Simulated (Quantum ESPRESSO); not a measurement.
# RbFeF3: parallel and opposed starts, part 2 of 2

Does RbFeF3 prefer parallel or opposed moments, or none?

Quantum ESPRESSO 7.5; LDA; plane waves with GBRV 1.5 LDA potentials, no spin-orbit coupling.

So far, absolute magnetization (μB): step 2 (start 1: ferro +) 4.02.

**4. Start 3: antiferro q=(0,0,1/2) +−**

The cell is doubled to 10 atoms to hold this order.

File pw.in:

```
&CONTROL
  calculation = 'scf'
  prefix = 'pwscf'
  outdir = './tmp'
  pseudo_dir = './pseudo'
  disk_io = 'nowf'
/
&SYSTEM
  ibrav = 0
  celldm(1) = 8
  nat = 10
  ntyp = 4
  ecutwfc = 40
  ecutrho = 280
  nbnd = 60
  occupations = 'smearing'
  smearing = 'fd'
  degauss = 0.00367493
  nspin = 2
  starting_magnetization(1) = 0
  starting_magnetization(2) = 0.25
  starting_magnetization(3) = -0.25
  starting_magnetization(4) = 0
/
&ELECTRONS
  conv_thr = 2d-08
  electron_maxstep = 150
  mixing_beta = 0.3
/
ATOMIC_SPECIES
Rb     85.4678 rb_lda_v1.uspp.F.UPF
Fe1    55.8450 fe_lda_v1.5.uspp.F.UPF
Fe2    55.8450 fe_lda_v1.5.uspp.F.UPF
F      18.9984 f_lda_v1.4.uspp.F.UPF
CELL_PARAMETERS alat
   0.9969947006972    0.0000000000000    0.0000000000000
   0.0000000000000    0.9969947006972    0.0000000000000
   0.0000000000000    0.0000000000000    1.9939894013943
ATOMIC_POSITIONS crystal
Rb      0.0000000000    0.0000000000    0.0000000000
Rb      0.0000000000    0.0000000000    0.5000000000
Fe1     0.5000000000    0.5000000000    0.2500000000
Fe2     0.5000000000    0.5000000000    0.7500000000
F       0.0000000000    0.5000000000    0.2500000000
F       0.0000000000    0.5000000000    0.7500000000
F       0.5000000000    0.0000000000    0.2500000000
F       0.5000000000    0.0000000000    0.7500000000
F       0.5000000000    0.5000000000    0.0000000000
F       0.5000000000    0.5000000000    0.5000000000
K_POINTS automatic
6 6 3 0 0 0
```

Command:

```bash
$ OMP_NUM_THREADS=1 mpirun -n 4 pw.x -nk 4 -in pw.in > pw.out
```

Output:

```text
     [... lines left out ...]
Program PWSCF v.7.5 starts
     [... lines left out ...]
     number of atoms/cell      =           10
     [... lines left out ...]
     number of electrons       =        92.00
     number of Kohn-Sham states=           60
     kinetic-energy cutoff     =      40.0000  Ry
     charge density cutoff     =     280.0000  Ry
     scf convergence threshold =      2.0E-08
     [... lines left out ...]
     16 Sym. Ops., with inversion, found ( 8 have fractional translation)
     [... lines left out ...]
     number of k points=    20  Fermi-Dirac smearing, width (Ry)=  0.0037
     [... lines left out ...]
     iteration # 12     ecut=    40.00 Ry     beta= 0.30
     [... lines left out ...]
     Magnetic moment per site  (integrated on atomic sphere of radius R)
     atom   1 (R=0.291)  charge=  7.3180  magn=  0.0000
     atom   2 (R=0.291)  charge=  7.3180  magn=  0.0000
     atom   3 (R=0.206)  charge= 13.4209  magn=  3.4037
     atom   4 (R=0.206)  charge= 13.4210  magn= -3.4037
     atom   5 (R=0.206)  charge=  6.6550  magn=  0.0907
     atom   6 (R=0.206)  charge=  6.6550  magn= -0.0907
     atom   7 (R=0.206)  charge=  6.6550  magn=  0.0907
     atom   8 (R=0.206)  charge=  6.6550  magn= -0.0907
     atom   9 (R=0.206)  charge=  6.6571  magn=  0.0000
     atom  10 (R=0.206)  charge=  6.6571  magn=  0.0000
     [... lines left out ...]
     the Fermi energy is     7.4869 ev
!    total energy              =    -899.16701283 Ry
     estimated scf accuracy    <          6.4E-09 Ry
     smearing contrib. (-TS)   =      -0.00684870 Ry
     [... lines left out ...]
     total magnetization       =     0.00 Bohr mag/cell
     absolute magnetization    =     7.82 Bohr mag/cell
     convergence has been achieved in  12 iterations
```

Elapsed: 50 s, on 4 MPI ranks of Intel Xeon Platinum 8488C (Sapphire Rapids), shared host; peak memory 0.9 GiB.

Spin moment in the atom's sphere by atom:

| atom | spin moment in the atom's sphere (μB) |
| --- | --- |
| Rb1 | 0.00 |
| Rb2 | 0.00 |
| Fe3 | 3.40 |
| Fe4 | -3.40 |
| F5 | 0.09 |
| F6 | -0.09 |
| F7 | 0.09 |
| F8 | -0.09 |
| F9 | 0.00 |
| F10 | 0.00 |

Read from the output:

| Property | Result |
| --- | --- |
| smearing term TS | 0.09318 eV |
| magnetization | 0 μB |
| absolute magnetization | 7.822 μB |
| final state | antiferromagnetic |

**5. Start 4: no spin polarisation**

File pw.in:

```
&CONTROL
  calculation = 'scf'
  prefix = 'pwscf'
  outdir = './tmp'
  pseudo_dir = './pseudo'
  disk_io = 'nowf'
/
&SYSTEM
  ibrav = 0
  celldm(1) = 8
  nat = 5
  ntyp = 3
  ecutwfc = 40
  ecutrho = 280
  nbnd = 32
  occupations = 'smearing'
  smearing = 'fd'
  degauss = 0.00367493
/
&ELECTRONS
  conv_thr = 1d-08
  electron_maxstep = 150
  mixing_beta = 0.3
/
ATOMIC_SPECIES
Rb     85.4678 rb_lda_v1.uspp.F.UPF
Fe     55.8450 fe_lda_v1.5.uspp.F.UPF
F      18.9984 f_lda_v1.4.uspp.F.UPF
CELL_PARAMETERS alat
   0.9969947006972    0.0000000000000    0.0000000000000
   0.0000000000000    0.9969947006972    0.0000000000000
   0.0000000000000    0.0000000000000    0.9969947006972
ATOMIC_POSITIONS crystal
Rb      0.0000000000    0.0000000000    0.0000000000
Fe      0.5000000000    0.5000000000    0.5000000000
F       0.0000000000    0.5000000000    0.5000000000
F       0.5000000000    0.0000000000    0.5000000000
F       0.5000000000    0.5000000000    0.0000000000
K_POINTS automatic
6 6 6 0 0 0
```

Output:

```text
     [... lines left out ...]
Program PWSCF v.7.5 starts
     [... lines left out ...]
     number of atoms/cell      =            5
     [... lines left out ...]
     number of electrons       =        46.00
     number of Kohn-Sham states=           32
     kinetic-energy cutoff     =      40.0000  Ry
     charge density cutoff     =     280.0000  Ry
     scf convergence threshold =      1.0E-08
     [... lines left out ...]
     48 Sym. Ops., with inversion, found
     [... lines left out ...]
     number of k points=    20  Fermi-Dirac smearing, width (Ry)=  0.0037
     [... lines left out ...]
     iteration # 10     ecut=    40.00 Ry     beta= 0.30
     [... lines left out ...]
     the Fermi energy is     6.4314 ev
!    total energy              =    -449.45005047 Ry
     estimated scf accuracy    <          6.7E-09 Ry
     smearing contrib. (-TS)   =      -0.00638874 Ry
     [... lines left out ...]
     convergence has been achieved in  10 iterations
```

It took 6.3 s on 4 MPI ranks; peak memory 0.42 GiB; 25 s of CPU time.

Read from the output:

- smearing term TS: 0.08692 eV
- final state: non-magnetic (no spin polarisation)

**6. Energies of the orders**

An order is kept where moments of 0.15 μB or more survive with the typed signs; meshes match where a doubled cell samples the same k points as the first cell.

Orders:

| start | final state | typed order kept | energy over the lowest (meV a seeded atom) | largest site moment (μB) | net moment (μB a cell of the first run) | mesh matched | CPU time (s) |
| --- | --- | --- | --- | --- | --- | --- | --- |
| ferro + | ferromagnetic | yes | 1.859 | 3.434 | 4 | yes | 44.16 |
| antiferro q=(1/2,1/2,1/2) +- | antiferromagnetic | yes | 25.99 | 3.347 | 0 | yes | 161.8 |
| antiferro q=(0,0,1/2) +- | antiferromagnetic | yes | 0 | 3.404 | 0 | yes | 199.9 |
| no spin polarisation | non-magnetic | - | 1816 | 0 | 0 | yes | 24.56 |

**7. Couplings from the energies**

E = −Σ J e·e over ordered pairs of unit vectors, so each pair counts twice. As many shells are taken as there are differences of energy, so the couplings are solved for and no residual tests the model; further shells are folded in, and shells whose pairs keep their relative signs in all orders cancel and are not probed. Couplings from the energies:

| pair | distance (Å) | neighbours an atom | J (meV) |
| --- | --- | --- | --- |
| Fe-Fe | 4.221 | 6 | 2.011 |
| Fe-Fe | 5.969 | 12 | -0.619 |

**8. Outcome**

```json
{
  "lowest state found": "antiferromagnetic (from antiferro q=(0,0,1/2) +-)",
  "largest site moment": "3.40 μB",
  "next state with moments": "ferromagnetic, 1.86 meV a seeded atom higher",
  "state without moments": "1816 meV a seeded atom higher",
  "J of the weightiest shell (Fe-Fe, 4.22 Å; E = −Σ J e·e, ordered pairs)": "2.01 meV"
}
```

The two lowest states lie so close that the mesh, the smearing, the functional or spin–orbit coupling could swap them. Forming the moments gains more than four times the spread of the orders, as local moments do. The smearing terms TS of the orders run from 37 to 95 meV a seeded atom, so the differences would change at a smaller width: an order with a larger TS is lowered more by the smearing. The largest moment changes by 2.5 % between the kept orders, as for well localised moments. Only these 4 starts were compared; other wavevectors, canted and longer-period orders were not. No Hubbard term acts here. In such compounds local and semilocal functionals without one often delocalise the d electrons, and can shrink or lose moments and miss the size, sign and order of the couplings. The smearing term is large for its width, so states at the Fermi level are partly filled: at this level the cell is a metal or has a gap of a few widths at most.

[Logs and program files are shortened in this print: banners, set-up blocks, solver, clock and traceback lines can be left out without a mark of their own.]

[Logs are printed without paths, hosts, clocks, repeated set-up lines and the standing remarks that a program may print on its own settings, such as how far it seeks lower states.]

[Hosts, paths, dates, database ids (printed as entryN), source tags and the programs' standing remarks are cut or masked in the printed files.]

[Where a cell is said to come from a database of computed structures, the database is the Materials Project.]
